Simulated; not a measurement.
# MnGaGe: parallel and opposed starts, part 2 of 2

Does MnGaGe prefer parallel or opposed moments?

Plane-wave spin-polarised DFT; first run at PBE; each input names its own settings.

So far, largest site moment (μB): step 2 (order 1, typed as ferro ++) 2.19; step 3 (start 2: antiferro +−) 2.56; step 4 (order 3, typed as antiferro q=(0,1/2,0) +−+−) 2.30; step 5 (run 4 (antiferro q=(0,0,1/2) +−−+)) 2.52.

## (6) Order 5, typed as antiferro q=(1/2,1/2,0) +−+−

Level of this step: PBE; plane-wave spin-polarised DFT, collinear, PAW, self-consistent single point; PAW set soft_1.

This order needs a doubled cell of 12 atoms.

This run holds the same structure in another cell (a 3.946 → 7.892 Å, b 3.946 → 5.580 Å, c 11.822 → 5.911 Å, γ 90.0 → 45.0°).

Contents of input.yaml:

```yaml
crystal:
  lattice:
    - [7.891914, 0.0, 0.0]
    - [3.945957, 3.945957, 0.0]
    - [0.0, 0.0, 5.910882]
  atoms:
    - { symbol: Mn, position: [0.0, 0.0, 0.0], spin: 3.5 }
    - { symbol: Mn, position: [0.5, 0.0, 0.0], spin: -3.5 }
    - { symbol: Mn, position: [0.0, 0.5, 0.0], spin: 3.5 }
    - { symbol: Mn, position: [0.5, 0.5, 0.0], spin: -3.5 }
    - { symbol: Ga, position: [0.75, 0.5, 0.703773] }
    - { symbol: Ga, position: [0.25, 0.5, 0.703773] }
    - { symbol: Ga, position: [0.25, 0.0, 0.296227] }
    - { symbol: Ga, position: [0.75, 0.0, 0.296227] }
    - { symbol: Ge, position: [0.75, 0.5, 0.280947] }
    - { symbol: Ge, position: [0.25, 0.5, 0.280947] }
    - { symbol: Ge, position: [0.25, 0.0, 0.719053] }
    - { symbol: Ge, position: [0.75, 0.0, 0.719053] }
magnetization:
  spin_polarized: true
kpoints:
  mp_grid: { grid: [4, 8, 8] }
hamiltonian:
  xc: pbe
  pseudopotentials: { kind: paw, paw: { folder: soft_1 } }
scf:
  occupations: { method: fermi_dirac, width: 0.05 }
  lower_state_search: "off"
checkpoint:
  write: ground.run
  compress: false
  write_wavefunctions: false
  write_every: 100000
```

Launch:

```bash
> dft run input.yaml --threads 4 --pin off --max-ram 15360MiB --backend cpu --events-out ev --progress --plain --runs-dir out
```

Numbers of over 12 decimals in the logs are rounded to 6 here.

What it wrote:

```text
[...]
Crystal: 12 atoms, lattice volume = 184.072 Å³
Basis set: ecut = 420 eV, 3591 PW (Γ)
Bands: 110, of which v1, the nominal top of the filled ones, is band 84 counted from 1 (83 counted from 0)
Symmetry: 8 space group operations
[...]
k-points: 65 of 256
[...]
Starting moments: Σ|m| = 14 μB on 4 of 12 sites
[...]
Free energy (F): -47908.112959 eV
[...]
Internal energy: -47908.022169 eV  (E = F + TS)
E sigma→0 (E₀):  -47908.067564 eV
Entropy (-TS):   -0.090790 eV (-7.566 meV/atom)
Fermi energy:    13.360573 eV
[...]
[key lines of the parts left out:]
SCF converged after 14 iterations
Magnetization: 0.0000 μB (84.0000 up, 84.0000 down)
```

It took 30 s on 4 threads of Arm Neoverse V1, shared host; peak memory 1.8 GiB.

The run ends antiferromagnetic, with moments up to 2.14 μB, 44.9 meV an atom above the first run in free energy.

## (7) Run 6 (antiferro q=(1/2,1/2,1/2) +−+−)

This order needs a doubled cell of 12 atoms.

This run holds the same structure in another cell (c 5.911 → 7.107 Å, α 90.0 → 66.9°, β 90.0 → 56.3°).

input.yaml, the sections that differ from step 6:

```yaml
crystal:
  lattice:
    - [7.891914, 0.0, 0.0]
    - [3.945957, 3.945957, 0.0]
    - [3.945957, 0.0, 5.910882]
  atoms:
    - { symbol: Mn, position: [0.0, 0.0, 0.0], spin: 3.5 }
    - { symbol: Mn, position: [0.5, 0.0, 0.0], spin: -3.5 }
    - { symbol: Mn, position: [0.0, 0.5, 0.0], spin: 3.5 }
    - { symbol: Mn, position: [0.5, 0.5, 0.0], spin: -3.5 }
    - { symbol: Ga, position: [0.3981135, 0.5, 0.703773] }
    - { symbol: Ga, position: [0.8981135, 0.5, 0.703773] }
    - { symbol: Ga, position: [0.1018865, 0.0, 0.296227] }
    - { symbol: Ga, position: [0.6018865, 0.0, 0.296227] }
    - { symbol: Ge, position: [0.6095265, 0.5, 0.280947] }
    - { symbol: Ge, position: [0.1095265, 0.5, 0.280947] }
    - { symbol: Ge, position: [0.8904735, 0.0, 0.719053] }
    - { symbol: Ge, position: [0.3904735, 0.0, 0.719053] }
# magnetization, kpoints, hamiltonian, scf, checkpoint: as in step 6
```

What it wrote:

```text
[...]
Crystal: 12 atoms, lattice volume = 184.072 Å³
Basis set: ecut = 420 eV, 3571 PW (Γ)
Bands: 110, of which v1, the nominal top of the filled ones, is band 84 counted from 1 (83 counted from 0)
Symmetry: 8 space group operations
[...]
k-points: 55 of 256
[...]
Starting moments: Σ|m| = 14 μB on 4 of 12 sites
[...]
Free energy (F): -47908.152331 eV
[...]
Internal energy: -47908.060938 eV  (E = F + TS)
E sigma→0 (E₀):  -47908.106635 eV
Entropy (-TS):   -0.091393 eV (-7.616 meV/atom)
Fermi energy:    13.325773 eV
[...]
[key lines of the parts left out:]
SCF converged after 15 iterations
Magnetization: 0.0000 μB (84.0000 up, 84.0000 down)
```

Wall time 26 s (4 threads); peak memory 1.6 GiB; 1.7 min of CPU time.

The run ends antiferromagnetic, with moments up to 2.17 μB, 41.7 meV an atom above the first run in free energy.

## (8) Energies of the orders

Lowest of the starts tried; no proof of the ground state. Ranking, by row:

| typed order | final state | order kept | energy over the lowest (meV an atom) | energy (meV a magnetic atom) | largest moment (μB) | net moment (μB a cell) | atoms |
| --- | --- | --- | --- | --- | --- | --- | --- |
| ferro ++ | ferromagnetic | yes | 0 | 0 | 2.188 | 4.252 | 6 |
| antiferro q=(0,1/2,0) +-+- | antiferromagnetic | yes | 20.18 | 60.55 | 2.298 | 0 | 12 |
| antiferro +- | antiferromagnetic | yes | 32.22 | 96.67 | 2.561 | 0 | 6 |
| antiferro q=(1/2,1/2,1/2) +-+- | antiferromagnetic | yes | 41.66 | 125 | 2.174 | 0 | 12 |
| antiferro q=(1/2,1/2,0) +-+- | antiferromagnetic | yes | 44.94 | 134.8 | 2.142 | 0 | 12 |
| antiferro q=(0,0,1/2) +--+ | antiferromagnetic | yes | 48.62 | 145.9 | 2.518 | 0 | 12 |

## (9) Do the couplings give these energies?

Couplings from a run on the lowest state (constrained moments), the nearest shells, then any above a tenth of the largest J:

| pair | distance (Å) | mean J (meV) | range within the shell (meV) |
| --- | --- | --- | --- |
| Mn–Mn | 2.79 | 1.76 | 0 |
| Mn–Mn | 3.95 | 4.45 | 0 |
| Mn–Mn | 5.58 | -2.99 | 0 |
| Mn–Mn | 5.91 | -0.476 | 0 |
| Mn–Mn | 6.24 | 0.941 | 0 |
| Mn–Mn | 6.54 | 0.303 | 0 |
| Mn–Mn | 7.11 | 1.46 | 0 |
| Mn–Mn | 7.89 | -0.574 | 0 |

With E = −Σ J e·e over ordered pairs, summed pair by pair out to 11.67 Å, the orders cost (meV a magnetic atom):

| typed order | self-consistent | from the couplings |
| --- | --- | --- |
| ferro ++ | 0.0 | 0.0 |
| antiferro q=(0,1/2,0) +-+- | 60.5 | 20.9 |
| antiferro +- | 96.7 | 25.8 |
| antiferro q=(1/2,1/2,1/2) +-+- | 125.0 | 54.1 |
| antiferro q=(1/2,1/2,0) +-+- | 134.8 | 71.2 |
| antiferro q=(0,0,1/2) +--+ | 145.9 | 54.1 |

## (10) Outcome

* lowest state found: ferromagnetic (typed ferro ++)
* largest site moment in that state: 2.19 μB
* net moment a cell in that state: 4.25 μB
* next state: antiferromagnetic, 60.5 meV a magnetic atom higher

Of the runs that finished, the ferromagnetic state from the start «ferro ++» lies lowest, with moments up to 2.19 μB, 61 meV a magnetic atom below the next, an antiferromagnetic state. The couplings rank the orders otherwise than the self-consistent runs; why was not tested.

To bear in mind: Only free energies at a smearing of 0.05 eV are compared; with states at the Fermi level the differences shift at zero width. Only 6 distinct end states were reached, which is no proof of the ground state: further patterns and wavevectors are not in the ranking. The cell is a computed entry of a database, at its computed volume; whether it is the phase that this substance takes at low temperature was not checked, so the results belong to this structure alone. The program's own search for lower states was off in the run that this rests on.

[Logs and program files are shortened in this print: banners, set-up blocks, solver, clock and traceback lines can be left out without a mark of their own.]

[Logs are printed without paths, hosts, clocks, repeated set-up lines and the standing remarks that a program may print on its own settings, such as how far it seeks lower states.]

[Hosts, paths, dates, database ids (printed as entryN), source tags and the programs' standing remarks are cut or masked in the printed files.]

[Where a cell is said to come from a database of computed structures, the database is the Materials Project.]
